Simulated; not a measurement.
# H_i (bond centre, by S) (0) in a 56-atom cell of SrAl2S4 (Cccm)

Wanted: the geometry of H_i (bond centre, by S) at charge 0 in SrAl2S4 (Cccm), and the states that it brings. We take a cell of 56 host atoms with 1 H put in.

Program: an electronic-structure code. Level of theory: plane-wave PAW DFT, PBEsol; relaxation and single points of a defect supercell. Results are calculated unless marked as measured.

**1. The starting structure**

The cell holds 57 atoms: 8 Sr, 16 Al, 32 S and 1 H. Cell: a = 14.695 Å, b = 11.978 Å, c = 11.937 Å, α = 75.8°, β = 52.2°, γ = 52.0°. It derives from SrAl2S4 (space group Cccm). Nearest the centre at fractional (0.352, 0.648, 0.484): H57 at 0.00 Å, Al13 at 1.10 Å, S26 at 1.14 Å, Al10 at 2.40 Å, S29 at 2.66 Å, S47 at 2.98 Å, S53 at 2.98 Å, S31 at 3.51 Å.

The host's dielectric constants go in as inputs: (5.15, 4.65, 4.64) for the electrons alone, (9.32, 8.46, 7.92) with the ions, from a response run on this crystal (DFPT, PBEsol) at that run's own cell.

The cell's shortest repeat is 11.8 Å.

The run is spin-polarised, with the moment locked to 1 μB.

**2. Relaxation, PBEsol**

Each atom starts 0.05 Å or so off its site in a random direction: a symmetric start keeps its symmetry, and would miss off-centre moves and Jahn–Teller distortions. Forces are taken at one point at (¼, ¼, ¼). The electron count is odd, so at least one spin is unpaired; this run locks the moment at 1 μB.

Contents of q0_M1.relax/input.yaml:

```yaml
crystal:
  lattice:
    - [0.0, 10.36681709, 10.41477452]
    - [5.91708563, 0.0, 10.41477452]
    - [5.91708563, 10.36681709, 0.0]
  atoms:
    - { symbol: Sr, position: [0.375, 0.875, 0.125] }
    - { symbol: Sr, position: [0.375, 0.875, 0.625] }
    - { symbol: Sr, position: [0.875, 0.375, 0.125] }
    - { symbol: Sr, position: [0.875, 0.375, 0.625] }
    - { symbol: Sr, position: [0.125, 0.625, 0.375] }
    - { symbol: Sr, position: [0.125, 0.625, 0.875] }
    - { symbol: Sr, position: [0.625, 0.125, 0.375] }
    - { symbol: Sr, position: [0.625, 0.125, 0.875] }
    - { symbol: Al, position: [0.11860939, 0.88139061, 0.11981368] }
    - { symbol: Al, position: [0.11860939, 0.88139061, 0.61981368] }
    - { symbol: Al, position: [0.61860939, 0.38139061, 0.11981368] }
    - { symbol: Al, position: [0.61860939, 0.38139061, 0.61981368] }
    - { symbol: Al, position: [0.38139061, 0.61860939, 0.38018632] }
    - { symbol: Al, position: [0.38139061, 0.61860939, 0.88018632] }
    - { symbol: Al, position: [0.88139061, 0.11860939, 0.38018632] }
    - { symbol: Al, position: [0.88139061, 0.11860939, 0.88018632] }
    - { symbol: Al, position: [0.36981368, 0.13018632, 0.36860939] }
    - { symbol: Al, position: [0.36981368, 0.13018632, 0.86860939] }
    - { symbol: Al, position: [0.86981368, 0.63018632, 0.36860939] }
    - { symbol: Al, position: [0.86981368, 0.63018632, 0.86860939] }
    - { symbol: Al, position: [0.13018632, 0.36981368, 0.13139061] }
    - { symbol: Al, position: [0.13018632, 0.36981368, 0.63139061] }
    - { symbol: Al, position: [0.63018632, 0.86981368, 0.13139061] }
    - { symbol: Al, position: [0.63018632, 0.86981368, 0.63139061] }
    - { symbol: S, position: [0.32363615, 0.67636385, 0.09106717] }
    - { symbol: S, position: [0.32363615, 0.67636385, 0.59106717] }
    - { symbol: S, position: [0.82363615, 0.17636385, 0.09106717] }
    - { symbol: S, position: [0.82363615, 0.17636385, 0.59106717] }
    - { symbol: S, position: [0.17636385, 0.82363615, 0.40893283] }
    - { symbol: S, position: [0.17636385, 0.82363615, 0.90893283] }
    - { symbol: S, position: [0.67636385, 0.32363615, 0.40893283] }
    - { symbol: S, position: [0.67636385, 0.32363615, 0.90893283] }
    - { symbol: S, position: [0.34106717, 0.15893283, 0.07363615] }
    - { symbol: S, position: [0.34106717, 0.15893283, 0.57363615] }
    - { symbol: S, position: [0.84106717, 0.65893283, 0.07363615] }
    - { symbol: S, position: [0.84106717, 0.65893283, 0.57363615] }
    - { symbol: S, position: [0.15893283, 0.34106717, 0.42636385] }
    - { symbol: S, position: [0.15893283, 0.34106717, 0.92636385] }
    - { symbol: S, position: [0.65893283, 0.84106717, 0.42636385] }
    - { symbol: S, position: [0.65893283, 0.84106717, 0.92636385] }
    - { symbol: S, position: [0.41743096, 0.91743096, 0.33256904] }
    - { symbol: S, position: [0.41743096, 0.91743096, 0.83256904] }
    - { symbol: S, position: [0.91743096, 0.41743096, 0.33256904] }
    - { symbol: S, position: [0.91743096, 0.41743096, 0.83256904] }
    - { symbol: S, position: [0.08256904, 0.08256904, 0.16743096] }
    - { symbol: S, position: [0.08256904, 0.08256904, 0.66743096] }
    - { symbol: S, position: [0.58256904, 0.58256904, 0.16743096] }
    - { symbol: S, position: [0.58256904, 0.58256904, 0.66743096] }
    - { symbol: S, position: [0.08256904, 0.58256904, 0.16743096] }
    - { symbol: S, position: [0.08256904, 0.58256904, 0.66743096] }
    - { symbol: S, position: [0.58256904, 0.08256904, 0.16743096] }
    - { symbol: S, position: [0.58256904, 0.08256904, 0.66743096] }
    - { symbol: S, position: [0.41743096, 0.41743096, 0.33256904] }
    - { symbol: S, position: [0.41743096, 0.41743096, 0.83256904] }
    - { symbol: S, position: [0.91743096, 0.91743096, 0.33256904] }
    - { symbol: S, position: [0.91743096, 0.91743096, 0.83256904] }
  supercell: [1, 1, 1]
  defects:
    - { interstitial: { symbol: H, position: [0.351651, 0.648349, 0.484073] } }
basis:
  ecutwfc: 420
  xc_grid: 2
hamiltonian:
  xc: pbesol
kpoints:
  mp_grid: { grid: [1, 1, 1], shift: [0.25, 0.25, 0.25] }
magnetization:
  spin_polarized: true
  initial_magnetization: 1
  spin_locking: { lock_magnetization: hard }
scf:
  occupations: { method: fixed }
  max_iter: 100
output:
  forces: true
  charged_corrections: { epsilon: [5.15, 4.65, 4.64], static_epsilon: [9.32, 8.46, 7.92] }
relax:
  f_tol: 0.02
  max_steps: 80
  random_displacement: { amplitude: 0.05, seed: 6713 }
checkpoint:
  write: "../q0_M1.relax.run"
  compress: false
  write_wavefunctions: true
  write_every: 100000
```

Launch:

```
dft run input.yaml --threads 4 --pin off --max-ram 7536MiB --backend cpu --events-out ev --progress --plain --runs-dir out
```

Numbers of over 12 decimals in the logs are rounded to 6 here.

The program printed:

```text
[... repeated set-up lines and file paths are left out, and long positions are rounded to six places ...]
Engine: dft, x86_64-unknown-linux-gnu
Pseudopotentials: kind: paw
Pseudopotential: Sr, paw, valence charge 10, recommended cutoff 420 eV (normal), Sr.paw
Pseudopotential: Al, paw, valence charge 3, recommended cutoff 420 eV (normal), Al.paw
Pseudopotential: S, paw, valence charge 6, recommended cutoff 420 eV (normal), S.paw
Pseudopotential: H, paw, valence charge 1, recommended cutoff 420 eV (normal), H.paw
Functional definition: PBEsol
  exchange = pbesol_x
  correlation = pbesol_c
Crystal: 57 atoms, lattice volume = 1277.713 Å³
Basis set: ecut = 420 eV, 24919 PW (Γ), exchange–correlation on 200×162×160 points (8 copies of the dense FFT grid, shifted against one another)
Bands: 218, of which v1, the nominal top of the filled ones, is band 161 counted from 1 (160 counted from 0)
Symmetry: 1 space group operations
k-points: 1
Non-local potential: Sr, projectors of the file, l = 0: 3, l = 1: 2, l = 2: 2
Non-local potential: Al, projectors of the file, l = 0: 2, l = 1: 2, l = 2: 1
Non-local potential: S, projectors of the file, l = 0: 2, l = 1: 2, l = 2: 2
Non-local potential: H, projectors of the file, l = 0: 2, l = 1: 1
PAW form: soft (Blöchl's): semilocal exchange-correlation on the pseudo side does not see the compensation charge
PAW frozen core: Sr, regenerated for the run's functional, and the local potential with it (the file was generated under x = pbe(κ = 0.804, μ = 0.219515), c = pbe(β = 0.066725))
PAW frozen core: Al, regenerated for the run's functional, and the local potential with it (the file was generated under x = pbe(κ = 0.804, μ = 0.219515), c = pbe(β = 0.066725))
PAW frozen core: S, regenerated for the run's functional, and the local potential with it (the file was generated under x = pbe(κ = 0.804, μ = 0.219515), c = pbe(β = 0.066725))
PAW one-centre angular grid: Sr, 110 points (default); XC on 64 Gauss nodes
PAW one-centre angular grid: Al, 110 points (default); XC on 64 Gauss nodes
PAW one-centre angular grid: S, 110 points (default); XC on 64 Gauss nodes
PAW one-centre angular grid: H, 110 points (default); XC on 64 Gauss nodes
Initial density: superposition of atomic densities (chi_scale 0.1, normalization cell, long waves kept (reshape's long-wave potential 0.02 eV rms))
Starting moments: Σ|m| = 1 μB on 57 of 57 sites
Initial wavefunctions: pseudopotential atomic-orbital guess
Functional: x = pbesol(κ = 0.804, μ = 0.123457), c = pbesol(β = 0.046)
SCF iter   1: F=—  HF=-64748.143818 eV  |F-HF|=—  |Δ(HF+E_count)|=         —  Δρ=1.99e-2 (↑1.98e-2 ↓1.99e-2)  dr2=3.09e1  dr2_m=2.27e-2  M=1.000 μB ∫|m|=1.003 μB  β_m=0.30  ethr=3.10e-3  ⟨swp⟩=8.0  Hψ=1536  notcnv=0  defer=104
preconditioner: auto → Resta (q_TF=auto, 2.167 Å⁻¹)  ε∞=3.9  [insulator: Δε(μ)=0.044 eV  Ē_g=9.674 eV  n_scr=192 (ndim 8)  ℏωp=16.6 eV  f_vac=0.000  ε∞_Penn≈3.9]
spin=Collinear: Resta preconditioning applied to the charge; magnetization (m = ρ↑ − ρ↓) channel mixes plain (no charge-response kernel on spin).
SCF iter   2: F=—  HF=-64742.243853 eV  |F-HF|=—  |Δ(HF+E_count)|=    5.90e0  Δρ=1.41e-2 (↑1.41e-2 ↓1.41e-2)  dr2=1.57e1  dr2_m=2.45e-2  M=1.000 μB ∫|m|=1.007 μB  β_m=0.65  ethr=3.10e-3  ⟨swp⟩=4.5  Hψ=784  notcnv=0  defer=107
SCF iter   3: F=—  HF=-64736.358968 eV  |F-HF|=—  |Δ(HF+E_count)|=    5.88e0  Δρ=2.52e-3 (↑2.52e-3 ↓2.29e-3)  dr2=4.35e-1  dr2_m=2.70e-3  M=1.000 μB ∫|m|=1.054 μB  β_m=0.73  ethr=3.10e-3  ⟨swp⟩=5.0  Hψ=698  notcnv=0  defer=104
SCF iter   4: F=—  HF=-64736.361747 eV  |F-HF|=—  |Δ(HF+E_count)|=   2.78e-3  Δρ=9.86e-4 (↑9.86e-4 ↓9.02e-4)  dr2=6.45e-2  dr2_m=4.45e-4  M=1.000 μB ∫|m|=1.065 μB  β_m=0.80  ethr=1.36e-4  ⟨swp⟩=4.0  Hψ=697  notcnv=0  defer=111
SCF iter   5: F=—  HF=-64736.382060 eV  |F-HF|=—  |Δ(HF+E_count)|=   2.03e-2  Δρ=2.61e-4 (↑2.61e-4 ↓2.34e-4)  dr2=7.04e-3  dr2_m=3.28e-5  M=1.000 μB ∫|m|=1.064 μB  β_m=0.89  ethr=2.01e-5  ⟨swp⟩=4.0  Hψ=626  notcnv=0  defer=111
SCF iter   6: F=—  HF=-64736.391131 eV  |F-HF|=—  |Δ(HF+E_count)|=   9.07e-3  Δρ=1.06e-4 (↑1.06e-4 ↓9.94e-5)  dr2=1.64e-3  dr2_m=2.37e-6  M=1.000 μB ∫|m|=1.064 μB  β_m=0.95  ethr=2.19e-6  ⟨swp⟩=4.0  Hψ=638  notcnv=0  defer=111
SCF iter   7: F=—  HF=-64736.393875 eV  |F-HF|=—  |Δ(HF+E_count)|=   2.74e-3  Δρ=4.04e-5 (↑4.04e-5 ↓3.81e-5)  dr2=2.07e-4  dr2_m=2.94e-7  M=1.000 μB ∫|m|=1.064 μB  β_m=0.96  ethr=5.12e-7  ⟨swp⟩=3.5  Hψ=638  notcnv=0  defer=111
SCF iter   8: F=—  HF=-64736.394197 eV  |F-HF|=—  |Δ(HF+E_count)|=   3.22e-4  Δρ=1.39e-5 (↑1.39e-5 ↓1.33e-5)  dr2=1.92e-5  dr2_m=6.12e-8  M=1.000 μB ∫|m|=1.064 μB  β_m=0.98  ethr=6.45e-8  ⟨swp⟩=2.5  Hψ=613  notcnv=0  defer=111
SCF iter   9: F=-64736.394231 eV  HF=-64736.394231 eV  |F-HF|=8.04e-8  |Δ(HF+E_count)|=   3.36e-5  Δρ=4.68e-6 (↑4.68e-6 ↓4.41e-6)  dr2=2.13e-6  dr2_m=6.93e-9  M=1.000 μB ∫|m|=1.064 μB  ethr=3.12e-9  ⟨swp⟩=5.0  Hψ=1393  notcnv=0
SCF 1 converged in 9 iterations: F = -64736.394231 eV  dr2 = 2.13e-6
  greatest PAW one-centre occupation: 0.986 electrons in one spin orbital (limit 2), on the Sr atom at site 3 (counted from 0), in its partial waves of l = 0
relax step   1: F+E_penalty+E_count = -64736.39423058 eV  Δ(F+E_penalty+E_count) = +0.000e0 eV  max|allowed force component| = 1.281e1 eV/Å  Δτ_max = 0.0000 Å  (9 SCF iters, dr2 threshold 1.00e-5 eV, accepted)
[... the SCF cycles and remarks between the steps are left out from here to the last step ...]
relax step   2: F+E_penalty+E_count = -64739.93536091 eV  Δ(F+E_penalty+E_count) = -3.541e0 eV  max|allowed force component| = 6.583e0 eV/Å  Δτ_max = 0.1937 Å  (6 SCF iters, dr2 threshold 1.00e-4 eV, accepted)
relax step   3: F+E_penalty+E_count = -64741.91254855 eV  Δ(F+E_penalty+E_count) = -1.977e0 eV  max|allowed force component| = 2.524e0 eV/Å  Δτ_max = 0.1947 Å  (5 SCF iters, dr2 threshold 1.00e-4 eV, accepted)
relax step   4: F+E_penalty+E_count = -64742.65872132 eV  Δ(F+E_penalty+E_count) = -7.462e-1 eV  max|allowed force component| = 5.048e-1 eV/Å  Δτ_max = 0.1961 Å  (5 SCF iters, dr2 threshold 1.00e-4 eV, accepted)
relax step   5: F+E_penalty+E_count = -64742.79118499 eV  Δ(F+E_penalty+E_count) = -1.325e-1 eV  max|allowed force component| = 2.909e-1 eV/Å  Δτ_max = 0.2000 Å  (5 SCF iters, dr2 threshold 1.59e-5 eV, accepted)
relax step   6: F+E_penalty+E_count = -64742.85532748 eV  Δ(F+E_penalty+E_count) = -6.414e-2 eV  max|allowed force component| = 2.710e-1 eV/Å  Δτ_max = 0.1949 Å  (6 SCF iters, dr2 threshold 5.29e-6 eV, accepted)
relax step   7: F+E_penalty+E_count = -64742.86743267 eV  Δ(F+E_penalty+E_count) = -1.211e-2 eV  max|allowed force component| = 2.152e-1 eV/Å  Δτ_max = 0.2000 Å  (6 SCF iters, dr2 threshold 2.44e-5 eV, accepted)
relax step   8: F+E_penalty+E_count = -64742.87407177 eV  Δ(F+E_penalty+E_count) = -6.639e-3 eV  max|allowed force component| = 9.139e-2 eV/Å  Δτ_max = 0.0411 Å  (4 SCF iters, dr2 threshold 2.92e-5 eV, accepted)
relax step   9: F+E_penalty+E_count = -64742.87596571 eV  Δ(F+E_penalty+E_count) = -1.894e-3 eV  max|allowed force component| = 1.713e-2 eV/Å  Δτ_max = 0.0297 Å  (5 SCF iters, dr2 threshold 1.51e-6 eV, accepted)
iter 1 solved again at ethr=3.98e-11 eV; its pass at ethr=3.10e-3 eV (dr2=1.28e-7 eV) is discarded
SCF iter   1: F=—  HF=-64742.875966 eV  |F-HF|=—  |Δ(HF+E_count)|=         —  Δρ=1.44e-6 (↑1.44e-6 ↓1.38e-6)  dr2=1.28e-7  dr2_m=3.84e-9  M=1.000 μB ∫|m|=1.060 μB  β_m=0.30  ethr=3.98e-11  ⟨swp⟩=1.0  Hψ=1004  notcnv=0  defer=101
iter 2 did not close the SCF: its close was put off for a magnetic moment that had not settled (scf_convergence_deferred on its scf_iter line)
SCF iter   2: F=-64742.875966 eV  HF=-64742.875966 eV  |F-HF|=1.13e-7  |Δ(HF+E_count)|=   5.53e-8  Δρ=1.08e-6 (↑1.08e-6 ↓1.05e-6)  dr2=7.80e-8  dr2_m=2.26e-9  M=1.000 μB ∫|m|=1.060 μB  β_m=0.65  ethr=3.12e-11  ⟨swp⟩=2.0  Hψ=1119  notcnv=0
SCF iter   3: F=-64742.875966 eV  HF=-64742.875966 eV  |F-HF|=1.21e-8  |Δ(HF+E_count)|=   1.29e-7  Δρ=1.98e-7 (↑1.96e-7 ↓1.98e-7)  dr2=4.93e-9  dr2_m=1.07e-11  M=1.000 μB ∫|m|=1.060 μB  ethr=2.43e-11  ⟨swp⟩=2.0  Hψ=1285  notcnv=0
SCF 10 converged in 3 iterations: F = -64742.875966 eV  dr2 = 4.93e-9
relax step  10: F+E_penalty+E_count = -64742.87596575 eV  Δ(F+E_penalty+E_count) = -4.639e-8 eV  max|allowed force component| = 1.711e-2 eV/Å  Δτ_max = 0.0000 Å  (3 SCF iters, accepted)
NSCF: frozen V_eff on 1 k-points
the band table was solved once a step of the walk had ended and its energy, with any forces and stress, was formed, with the checks that follow a solve (2428 applications of the Hamiltonian). They found nothing against the state; [...]
SCF converged after 3 iterations
Magnetization: 1.0000 μB (161.0000 up, 160.0000 down)
Absolute magnetization: 1.0613 μB (∫|ρ↑−ρ↓|, with the PAW one-centre terms)
Spin contamination: 0.0018 ħ² per cell (⟨S²⟩ above its minimum at these occupations)
Per-site moments (μB) at R_I (Å): [(0.000760945, 1.261772), (0.00299015, 1.217256), (0.000213146, 1.256976), [... 54 left out ...]
Free energy (F): -64742.875966 eV
Harris-Foulkes:  -64742.875966 eV  (|F-HF|=1.21e-8)
Internal energy: -64742.875966 eV  (E = F + TS)
E sigma→0 (E₀):  -64742.875966 eV
Fermi energy:    6.296787 (↑ 6.296787, ↓ 4.342112) eV
--- Per-component energies (eV) ---
  E_band       = -979.343491
  E_kinetic    = 5801.667108
  E_local      = -10307.016231  (includes V_loc(G=0)·N_el)
  E_nonlocal   = 2705.468944
  E_hartree    = 2985.196945
  E_xc         = -5112.024157
  E_vxc        = -4596.685742  (∫ρ·V_xc dr)
  E_paw        = -47128.315278  (= ΣΔE_a)
  E_vpaw       = -553.169674  (= ΣTr[D̂ρ^β])
  E_aug_tail   = -0.001097  (compensation charges beyond the density's cutoff)
  E_ewald      = -13691.215580
  E_core_change = 3.363381  (= ΣΔE_core)
  E_smearing   = -0.000000  (= −TS)
  E_closure    = 0.000000  (closes the sum)
  Σ components = -64742.875966   (vs F -64742.875966, Δ=0.00e0)
--- Forces (eV/Å), atoms counted from 1 ---
  atom   1  Sr    -0.00551310     0.00098647     0.00071579
  atom   2  Sr    -0.00254806     0.00166280    -0.00031131
  [... 7 atoms left out ...]
  atom  10  Al    -0.00505101     0.00510650    -0.00213252
  [... 2 atoms left out ...]
  atom  13  Al    -0.01710941    -0.00762614    -0.00135058
  [... 12 atoms left out ...]
  atom  26  S      0.01440782     0.00506560    -0.00235798
  [... 2 atoms left out ...]
  atom  29  S      0.00786077    -0.00527412     0.00111626
  [... 1 atom left out ...]
  atom  31  S      0.00168528     0.00763977     0.00036959
  [... 9 atoms left out ...]
  atom  41  S      0.00303980    -0.00035588     0.00369735
  [... 5 atoms left out ...]
  atom  47  S      0.00674328     0.00063422     0.00189480
  [... 2 atoms left out ...]
  atom  50  S      0.00223601     0.00070735    -0.00834562
  [... 2 atoms left out ...]
  atom  53  S      0.00470965     0.00138257     0.00410497
  [... 3 atoms left out ...]
  atom  57  H     -0.01018681     0.00276411     0.00554993
  max |Σ_I F_I| component: 3.15e-5 eV/Å
--- Band table (eV) ---
  k-point 0 ↑: bands = ["-29.0892", "-29.0884", "-29.0435", "-29.0428", [... 210 left out ...] "10.7719", "10.8196", "10.8461", "10.8971"]
  k-point 0 ↓: bands = ["-29.0890", "-29.0882", "-29.0430", "-29.0424", [... 210 left out ...] "10.7865", "10.8288", "10.8618", "10.9030"]
--- Relaxed structure (10 steps of the walk, 10 accepted, 0 SCFs on fresh bases) ---
  F+E_penalty+E_count = -64742.87596575 eV   max|allowed force component| = 1.711e-2 eV/Å
  atoms:
    - { symbol: Sr, position: [0.373204, 0.879152, 0.125288] }
    - { symbol: Sr, position: [0.369253, 0.884815, 0.633881] }
    [... 7 atoms left out ...]
    - { symbol: Al, position: [0.121402, 0.878596, 0.624104] }
    [... 2 atoms left out ...]
    - { symbol: Al, position: [0.394492, 0.606245, 0.350148] }
    [... 12 atoms left out ...]
    - { symbol: S, position: [0.305251, 0.694769, 0.633785] }
    [... 2 atoms left out ...]
    - { symbol: S, position: [0.181753, 0.818704, 0.412386] }
    [... 1 atom left out ...]
    - { symbol: S, position: [0.670479, 0.329868, 0.411559] }
    [... 9 atoms left out ...]
    - { symbol: S, position: [0.416634, 0.916533, 0.334264] }
    [... 5 atoms left out ...]
    - { symbol: S, position: [0.591198, 0.578781, 0.141421] }
    [... 2 atoms left out ...]
    - { symbol: S, position: [0.084789, 0.582772, 0.666729] }
    [... 2 atoms left out ...]
    - { symbol: S, position: [0.421224, 0.409663, 0.312241] }
    [... 3 atoms left out ...]
    - { symbol: H, position: [0.424116, 0.577084, 0.472887] }
```

Run time: 93 s. Hardware: 4 threads of Intel Xeon 6975P-C (Granite Rapids), shared host; peak memory 3.2 GiB; 5.9 min of CPU time.

The steps of the relaxation:

```csv
step,energy less that of the first step (eV),largest force component (eV/Å)
1,0.0000,12.8143
2,-3.5411,6.5832
3,-5.5183,2.5241
4,-6.2645,0.5048
5,-6.3970,0.2909
6,-6.4611,0.2710
7,-6.4732,0.2152
8,-6.4798,0.0914
9,-6.4817,0.0171
10,-6.4817,0.0171
```

The atoms that moved most (Å, from the sites as typed, ahead of the random displacement, the mean shift of all atoms taken out):

| atom | dx | dy | dz | length |
| --- | --- | --- | --- | --- |
| H57 | -0.495 | 0.631 | 0.009 | 0.802 |
| S26 | 0.355 | 0.248 | -0.003 | 0.433 |
| Al13 | -0.258 | -0.180 | 0.004 | 0.314 |
| S47 | -0.183 | -0.185 | 0.047 | 0.264 |
| S53 | -0.173 | -0.176 | -0.045 | 0.251 |
| Al11 | -0.119 | -0.076 | -0.002 | 0.141 |
| S30 | 0.114 | 0.027 | 0.001 | 0.117 |
| Sr2 | 0.104 | 0.028 | 0.039 | 0.114 |

The largest force component ends at 0.0171 eV/Å, within the tolerance of 0.02 eV/Å. The energy fell by 6.48 eV, counted from the randomly displaced start.

Neighbours of H57 at the end:

| atom | distance (Å) |
| --- | --- |
| Al13 | 1.674 |
| S26 | 1.705 |
| S31 | 2.648 |
| Al10 | 3.105 |
| S53 | 3.129 |
| S47 | 3.131 |
| S29 | 3.318 |
| Al12 | 3.534 |

(Continued in part 2 of 2.)

[Logs are printed without paths, hosts, clocks, repeated set-up lines and the standing remarks that a program may print on its own settings, such as how far it seeks lower states.]

[Hosts, paths, dates, database ids (printed as entryN), source tags and the programs' standing remarks are cut or masked in the printed files.]

[A defect's name tells the site on which it was built; relaxed atoms can leave that site.]

[For some hosts the program warned that the k-mesh of the response run may be too coarse for force constants and the static dielectric constant; such warnings are not shown here.]
